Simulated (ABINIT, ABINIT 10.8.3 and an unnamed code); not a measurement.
**Do two plane-wave codes agree on AlHO2 (Pmn2_1)?**

Wanted: a cross-check of GW on AlHO2 (Pmn2_1) between programs and kinds of potentials.

Main program and level: ABINIT 10.8.3 and the unnamed code; LDA and many-body steps on it, plane waves.

This is a report of a sequence of runs, with most program output left out.

## Step 1: The starting structure

It takes space group Pmn2_1 (No. 31, orthorhombic). Conventional cell: a = 2.832 Å, b = 4.224 Å, c = 4.712 Å, α = 90.00°, β = 90.00°, γ = 90.00°. Al has 6 O at 1.86 to 2.03 Å nearest. Nearest to H lie 1 O at 1.05 Å. O has 1 H at 1.50 Å and 3 Al at 1.86 to 1.88 Å nearest. Nearest to O lie 1 H at 1.05 Å and 3 Al at 1.96 to 2.03 Å. Farther neighbours and most contacts between anions are not listed.

The cell and positions come from the Crystallography Open Database and are kept as given unless a step says otherwise.

## Step 2: Empty states on the mesh, 4×2×2 mesh, 115 bands

This step: ABINIT 10.8.3; DFT, LDA, plane waves, norm-conserving pseudopotentials.

The sums over transitions need many empty states on a uniform mesh; this step solves for them.

Contents of run.abi:

```
acell 3*1.0 Angstrom
rprim 
  2.832030000000 0.000000000000 0.000000000000
  0.000000000000 4.224170000000 0.000000000000
  0.000000000000 0.000000000000 4.712470000000
ntypat 3
znucl 13 1 8
natom 8
typat 1 1 2 2 3 3 3 3
xred 
  0.000000000000 0.725100000000 0.000000000000
  0.500000000000 0.274900000000 0.500000000000
  0.000000000000 0.800200000000 0.483400000000
  0.500000000000 0.199800000000 0.983400000000
  0.000000000000 0.501300000000 0.656000000000
  0.500000000000 0.498700000000 0.156000000000
  0.000000000000 0.000800000000 0.353000000000
  0.500000000000 0.999200000000 0.853000000000
pp_dirpath "pseudos"
pseudos "Al.upf, H.upf, O.upf"
ecut 36
ngkpt 4 2 2
nshiftk 1
shiftk 0 0 0
kptopt 1
chksymbreak 0
irdden 1
istwfk *1
nband 115
prtvol 0
optdriver 6
gwr_task "HDIAGO"
paral_kgb 0
occopt 1
indata_prefix "in"
outdata_prefix "out"
tmpdata_prefix "tmp"
```

The run is started by

```
$ OMP_NUM_THREADS=1 mpirun -n 4 abinit run.abi > log
```

This step gave:

```yaml
gap: 6.011 eV
k_of_the_valence_top: 0, 0, 0
k_of_the_conduction_bottom: 0, 0, 0
least_direct_gap: 6.011 eV
k_points_computed: 12
lowest_point_of_the_top_converged_band_above_the_valence_top: 69.8400 eV
```

On this mesh the gap is 6.011 eV.

The density comes from a self-consistent run that is not shown.

## Step 3: Screening, 4×2×2 mesh, 53 bands, screening to 114.3 eV

The RPA dielectric matrix is built and inverted for each q.

This step: RPA screening on LDA, plane waves, norm-conserving pseudopotentials.

run.abi, as its differences from that of step 2:

```diff
@@ -26,10 +26,11 @@
 chksymbreak 0
-irdden 1
 istwfk *1
-nband 115
-prtvol 0
-optdriver 6
-gwr_task "HDIAGO"
-paral_kgb 0
 occopt 1
+irdwfk 1
+optdriver 3
+nband 53
+ecuteps 4.2
+inclvkb 2
+awtr 1
+symchi 1
 indata_prefix "in"
```

Numbers from this step:

- ε∞ with local fields, on this mesh, along the program's q direction: 3.120
- the same without local fields: 3.306
- plasma frequency: 27.98 eV
- plane waves in the screening matrix: 163

Local fields lower ε∞ by 6 %. On a Γ-centred mesh this coarse the value itself is usually too large, while a short band sum pulls it down.

## Step 4: ABINIT, norm-conserving, Godby-Needs plasmon pole

The self-energy is evaluated for the states that the input lists, and the levels follow from it, in one-shot runs by the linearised quasiparticle equation.

This step: G0W0 on LDA, plane waves, norm-conserving pseudopotentials.

run.abi, as its differences from that of step 3:

```diff
@@ -29,8 +29,15 @@
 irdwfk 1
-optdriver 3
+optdriver 4
 nband 53
+gwcalctyp 0
+ecutsigx 36
+symsigma 1
+nkptgw 1
+kptgw 
+  0.0000000000 0.0000000000 0.0000000000
+bdgw 
+  15 18
 ecuteps 4.2
-inclvkb 2
-awtr 1
-symchi 1
+irdscr 1
+ppmodel 1
 indata_prefix "in"
```

Numbers from this step:

```yaml
g0w0_gap_on_the_points_computed: 8.497 eV
starting_gap_on_the_mesh: 6.011 eV
k_of_the_valence_top: 0, 0, 0
k_of_the_conduction_bottom: 0, 0, 0
z_at_the_valence_top: 0.818
z_at_the_conduction_bottom: 0.856
least_direct_g0w0_gap_on_the_computed_points: 8.497 eV
```

The gap on the mesh goes from 6.01 eV to 8.50 eV, a correction of +2.49 eV.

## Step 5: Screening, 4×2×2 mesh, 53 bands, screening to 114.3 eV

This step: RPA screening on LDA, plane waves, norm-conserving pseudopotentials.

run.abi, as its differences from that of step 4:

```diff
@@ -29,15 +29,14 @@
 irdwfk 1
-optdriver 4
+optdriver 3
 nband 53
-gwcalctyp 0
-ecutsigx 36
-symsigma 1
-nkptgw 1
-kptgw 
-  0.0000000000 0.0000000000 0.0000000000
-bdgw 
-  15 18
 ecuteps 4.2
-irdscr 1
-ppmodel 1
+inclvkb 2
+awtr 1
+symchi 1
+gwcalctyp 2
+nfreqre 16
+freqremax 40 eV
+nfreqim 8
+spmeth 1
+nomegasf 120
 indata_prefix "in"
```

Numbers from this step:

| Quantity | Value |
| --- | --- |
| ε∞ with local fields, on this mesh, along the program's q direction | 3.136 |
| the same without local fields | 3.322 |
| plasma frequency | 27.98 eV |
| plane waves in the screening matrix | 163 |

## Step 6: ABINIT, norm-conserving, contour deformation

This step: G0W0 on LDA, plane waves, norm-conserving pseudopotentials.

run.abi, as its differences from that of step 5:

```diff
@@ -29,14 +29,14 @@
 irdwfk 1
-optdriver 3
+optdriver 4
 nband 53
+gwcalctyp 2
+ecutsigx 36
+symsigma 1
+nkptgw 1
+kptgw 
+  0.0000000000 0.0000000000 0.0000000000
+bdgw 
+  15 18
 ecuteps 4.2
-inclvkb 2
-awtr 1
-symchi 1
-gwcalctyp 2
-nfreqre 16
-freqremax 40 eV
-nfreqim 8
-spmeth 1
-nomegasf 120
+irdscr 1
 indata_prefix "in"
```

Numbers from this step:

| Property | Result |
| --- | --- |
| G0W0 gap on the points computed | 8.511 eV |
| starting gap on the mesh | 6.011 eV |
| k of the valence top | 0, 0, 0 |
| k of the conduction bottom | 0, 0, 0 |
| Z at the valence top | 0.813 |
| Z at the conduction bottom | 0.854 |
| least direct G0W0 gap on the computed points | 8.511 eV |

Against G0W0 in ABINIT (4×2×2 mesh, 53 bands, screening to 114.3 eV, Godby-Needs plasmon pole), the gap moves by +0.014 eV.

## Step 7: unnamed code, norm-conserving, Godby-Needs plasmon pole

This step: unnamed code; G0W0 on LDA, plane waves, norm-conserving pseudopotentials.

G0W0 replaces the xc potential by the self-energy, built once from these orbitals. Only a window of levels is corrected, while the sums run over the empty bands that the input names.

Contents of input.yaml:

```yaml
crystal:
  lattice:
    - [2.83203, 0.0, 0.0]
    - [0.0, 4.22417, 0.0]
    - [0.0, 0.0, 4.71247]
  atoms:
    - { symbol: Al, position: [0.0, 0.7251, 0.0] }
    - { symbol: Al, position: [0.5, 0.2749, 0.5] }
    - { symbol: H, position: [0.0, 0.8002, 0.4834] }
    - { symbol: H, position: [0.5, 0.1998, 0.9834] }
    - { symbol: O, position: [0.0, 0.5013, 0.656] }
    - { symbol: O, position: [0.5, 0.4987, 0.156] }
    - { symbol: O, position: [0.0, 0.0008, 0.353] }
    - { symbol: O, position: [0.5, 0.9992, 0.853] }
kpoints:
  mp_grid: { grid: [4, 2, 2] }
hamiltonian:
  xc: lda
  pseudopotentials: { kind: nc, accuracy: standard }
scf:
  occupations: { method: fixed }
gw:
  n_empty_bands: 37
  ecut_chi: 114.29
  qp_bands: [v2, c2]
  qp_kpoints: [[0.0, 0.0, 0.0]]
  screening: { model: godby_needs }
  pair_densities: pseudo
  plasmon_pole_fit_frequency: 27.9762
basis:
  ecutwfc: 979.61
```

The run is started by

```
$ dft run input.yaml --threads 4 --pin off --max-ram 5529MiB --backend cpu --events-out ev --progress --plain --runs-dir out
```

Wall time 8 s (4 threads); peak memory 0.46 GiB; 30 s of CPU time.

This step gave:

* G0W0 gap on the points computed: 8.559 eV
* starting gap on the mesh: 6.008 eV
* Z at the valence top: 0.8155
* Z at the conduction bottom: 0.8523
* k of the valence top: 0, 0, 0
* k of the conduction bottom: 0, 0, 0
* gap by the linearised equation: 8.574 eV

Against G0W0 in ABINIT (4×2×2 mesh, 53 bands, screening to 114.3 eV, Godby-Needs plasmon pole), the gap moves by +0.062 eV.

## Step 8: unnamed code, PAW, contour deformation

This step: G0W0 on LDA, plane waves, PAW.

input.yaml, as its differences from that of step 7:

```diff
@@ -18,3 +18,2 @@
   xc: lda
-  pseudopotentials: { kind: nc, accuracy: standard }
 scf:
@@ -26,6 +25,2 @@
   qp_kpoints: [[0.0, 0.0, 0.0]]
-  screening: { model: godby_needs }
-  pair_densities: pseudo
-  plasmon_pole_fit_frequency: 27.9762
-basis:
-  ecutwfc: 979.61
+  screening: { model: contour_deformation }
```

It took 4.1 s on 4 threads; peak memory 0.31 GiB; 14 s of CPU time.

Numbers from this step:

* G0W0 gap on the points computed: 8.579 eV
* starting gap on the mesh: 5.963 eV
* Z at the valence top: 0.8073
* Z at the conduction bottom: 0.8489
* k of the valence top: 0, 0, 0
* k of the conduction bottom: 0, 0, 0
* gap by the linearised equation: 8.605 eV

Against G0W0 in ABINIT (4×2×2 mesh, 53 bands, screening to 114.3 eV, contour deformation), the gap moves by +0.068 eV.

## Step 9: unnamed code, norm-conserving, contour deformation

This step: G0W0 on LDA, plane waves, norm-conserving pseudopotentials.

input.yaml, as its differences from that of step 8:

```diff
@@ -18,2 +18,3 @@
   xc: lda
+  pseudopotentials: { kind: nc, accuracy: standard }
 scf:
@@ -26 +27,4 @@
   screening: { model: contour_deformation }
+  pair_densities: pseudo
+basis:
+  ecutwfc: 979.61
```

Wall time 8.5 s (4 threads); peak memory 0.46 GiB.

Numbers from this step:

| Quantity | Value |
| --- | --- |
| G0W0 gap on the points computed | 8.557 eV |
| starting gap on the mesh | 6.008 eV |
| k of the valence top | 0, 0, 0 |
| k of the conduction bottom | 0, 0, 0 |
| gap by the linearised equation | 8.577 eV |

Against G0W0 in ABINIT (4×2×2 mesh, 53 bands, screening to 114.3 eV, contour deformation), the gap moves by +0.046 eV.

## Step 10: Side by side

Times are wall times on the hardware named with each run, good to a factor of about two.

```csv
run,mesh,bands,screening cutoff (eV),DFT gap (eV),gap on the mesh (eV),direct (eV),ε∞ used,time
"ABINIT, norm-conserving, Godby-Needs plasmon pole",4×2×2,53,114.3,6.011,8.497,8.497,3.12,-
"ABINIT, norm-conserving, contour deformation",4×2×2,53,114.3,6.011,8.511,8.511,3.14,-
"unnamed code, norm-conserving, Godby-Needs plasmon pole",4×2×2,53,114.29,6.008,8.559,-,3.13,8 s
"unnamed code, PAW, contour deformation",4×2×2,53,114.29,5.963,8.579,-,3.16,4.1 s
"unnamed code, norm-conserving, contour deformation",4×2×2,53,114.29,6.008,8.557,-,3.13,8.5 s
```

## Step 11: Summary of results

| Property | Result |
| --- | --- |
| ABINIT, norm-conserving, Godby-Needs plasmon pole | 8.497 eV |
| ABINIT, norm-conserving, contour deformation | 8.511 eV |
| unnamed code, norm-conserving, Godby-Needs plasmon pole | 8.559 eV |
| unnamed code, PAW, contour deformation | 8.579 eV |
| unnamed code, norm-conserving, contour deformation | 8.557 eV |
| known limits | not at the basis limit; coarse k mesh |

**Reading.** The unnamed code, norm-conserving, Godby-Needs plasmon pole lies +0.062 eV from ABINIT, norm-conserving, Godby-Needs plasmon pole; the starts differ by −0.003 eV and the shifts by +0.065 eV. The unnamed code solves the quasiparticle equation for its root while ABINIT linearises it; linearised, the unnamed code gives 8.574 eV, +0.077 eV from ABINIT. The unnamed code, PAW, contour deformation lies +0.068 eV from ABINIT, norm-conserving, contour deformation; the starts differ by −0.049 eV and the shifts by +0.117 eV. The unnamed code solves the quasiparticle equation for its root while ABINIT linearises it; linearised, the unnamed code gives 8.605 eV, +0.094 eV from ABINIT. The unnamed code, norm-conserving, contour deformation lies +0.046 eV from ABINIT, norm-conserving, contour deformation; the starts differ by −0.003 eV and the shifts by +0.049 eV. The unnamed code solves the quasiparticle equation for its root while ABINIT linearises it; linearised, the unnamed code gives 8.577 eV, +0.066 eV from ABINIT. Rows with PAW differ in potentials and in the treatment of core-valence exchange; only pairs with norm-conserving files and the same frequency model test the programs themselves. The unnamed code builds its density on the GW mesh itself and its time holds the whole chain; ABINIT read a density from a denser mesh. Bands and cutoff are finite, so the gap is not at the basis limit. The miss can reach some tenths of an eV and take either sign; the mesh is an error of its own. In the G0W0 runs levels were corrected at 1 k point alone, so a gap called «on the mesh» is the least over those, and an edge elsewhere would be missed. Mesh or cutoff lie under what a gap needs, so these runs test behaviour and cost; their gaps are not to be quoted. The 4×2×2 mesh is coarse for this cell (its supercell is 8 Å along the shortest edge). The RPA ε∞ on it, from the LDA start, is 3.01, 3.13 and 3.24; such meshes misread the long-range screening, most where the gap is narrow.

[Paths, hosts, dates, memory and timing lines, banners, echoed tables and standing remarks are left out of the program output.]

[Logs are printed without paths, hosts, clocks, repeated set-up lines and the standing remarks that a program may print on its own settings, such as how far it seeks lower states.]

[Runs of the session that timed out or met a known fault of the program may be left out.]

[Hosts, paths, dates, database ids (printed as entryN), source tags and the programs' standing remarks are cut or masked in the printed files.]

[G0W0 gaps are taken among the corrected bands and points alone; a level outside them can change the order at an edge.]

[Where the unnamed code stands beside ABINIT at settings called matched, ABINIT's density can come from a denser mesh and the files from another edition; pairs whose starting gaps differed by over 0.03 eV were left out, so agreement reads better than it is.]
